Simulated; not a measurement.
AlBiS3 (Pm-3m): the Drude term of Re ε in the infrared

Re ε of AlBiS3 (Pm-3m) at low photon energies is read from one computed spectrum; the carriers' damping was typed as γ = 0.1 eV.

Cell: a, b, c = 4.668, 4.668, 4.668 Å (primitive vectors), 5 atoms.

Method: PBE, independent particles, k-mesh 7×7×7 with interpolation inside its cells, Gaussian parameter 0.2 eV.

Launch of the response step: `dft run input.yaml --threads 2 --pin off --max-ram 5120MiB --backend cpu --events-out ev --progress --plain --runs-dir out`. The run took 1.7 min, on 2 threads of Arm Neoverse V1 (shared host).

```tsv
photon energy E (eV)	wavelength (µm)	Re ε
0.25	4.96	?
0.30	4.13	-133.4
0.35	3.54	-96.8
0.40	3.10	-71.3
0.50	2.48	-39.1
0.60	2.07	-20.6
0.70	1.77	-9.2
```

A Drude term over a constant background gives Re ε = ε_b − ωp²/(E² + γ²), linear in 1/(E² + γ²).

Working, on the rows shown:

| x = 1/(E² + γ²) (eV⁻²) | y = Re ε |
| --- | --- |
| 10 | -133.4 |
| 7.54717 | -96.8 |
| 5.88235 | -71.3 |
| 3.84615 | -39.1 |
| 2.7027 | -20.6 |
| 2 | -9.2 |

Means: x̄ = 5.3297, ȳ = -61.733. Σ(x − x̄)(y − ȳ) = -734.3, Σ(x − x̄)² = 47.22. Slope = -734.3 / 47.22 = -15.55; intercept = ȳ − slope · x̄ = 21.142. The line misses the rows shown by at most 0.97.

Problem. Predict the last column of the withheld row from the fit.

Solution. At x = 13.793 the line gives y = -193.34. The run gave -189.2, so the extrapolation is off by 4.1, 2 % of the range in the table.

Refitted with all rows, the slope is -15.27 and the intercept 19.927. These give ωp = √(−slope) = 3.91 eV, against 3.91 eV from the program's Fermi-surface sum, and a background ε_b = 19.9 from interband transitions. The structure is a model and need not exist. The values come from a sum over the points of one k-mesh and carry its error, which is largest for Fermi-surface quantities. Spin-orbit coupling is left out.

[Logs are printed without paths, hosts, clocks, repeated set-up lines and the standing remarks that a program may print on its own settings, such as how far it seeks lower states.]
